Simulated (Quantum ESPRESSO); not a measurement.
System: MgS (Niningerite), space group Fm-3m.

It takes space group Fm-3m (No. 225, cubic). Conventional cell: a = 5.133 Å, b = 5.133 Å, c = 5.133 Å, α = 90.00°, β = 90.00°, γ = 90.00°. Nearest to Mg lie 6 S at 2.57 Å. Nearest to S lie 6 Mg at 2.57 Å. Farther neighbours and most contacts between anions are not listed.

```
Mg S
1.0
    -2.56631    0.00000    2.56631
     0.00000    2.56631    2.56631
    -2.56631    2.56631    0.00000
Mg S
1 1
Direct
  0.00000 0.00000 0.00000
  0.50000 0.50000 0.50000
```

Computed with Quantum ESPRESSO 7.5: DFT LDA, scalar-relativistic, plane waves, JTH PAW pseudopotentials. Run with cutoff 60 Ry, 8×8×8 k-mesh, fixed occupations, acoustic sum rule “simple”.

Degenerate modes summed, no LO-TO term.

**Question.** What does the calculation give for the infrared spectrum?

2 atoms give 3 optical modes at Γ; symmetry groups them and decides which can show, and 1 distinct line is stronger than 1 % of the strongest. The crystal has an inversion centre, so only odd (u) modes absorb infrared light. The infrared spectrum is led by the line at 253 cm⁻¹ (T1u).

Lines of the infrared spectrum (strongest = 100):

| position (cm⁻¹) | lines merged | label | IR intensity, relative |
| --- | --- | --- | --- |
| 253 | 3 | T1u | 100 |

Wall times in the study that this comes from, which may hold more runs than are used here (LDA, MgS, 2 atoms, k-mesh 8×8×8, cutoff 60 Ry), on shared hosts:

| program | run | hardware | wall time |
| --- | --- | --- | --- |
| Quantum ESPRESSO's pw.x | SCF | 4 MPI ranks of Intel Xeon Platinum 8488C (Sapphire Rapids) | 4.7 s |
| Quantum ESPRESSO's ph.x | phonons by linear response | 4 MPI ranks of Intel Xeon Platinum 8488C (Sapphire Rapids) | 60 s |
| Quantum ESPRESSO's dynmat.x | zone-centre modes, IR and Raman | 1 thread of Intel Xeon Platinum 8488C (Sapphire Rapids) | 0.77 s |

Each time is that of one step. Some steps read the files of earlier runs, which need not all be listed here.

[Host names and launcher messages were left out of these logs when they were recorded.]

[Logs are printed without paths, hosts, clocks, repeated set-up lines and the standing remarks that a program may print on its own settings, such as how far it seeks lower states.]

[Hosts, paths, dates, database ids (printed as entryN), source tags and the programs' standing remarks are cut or masked in the printed files.]
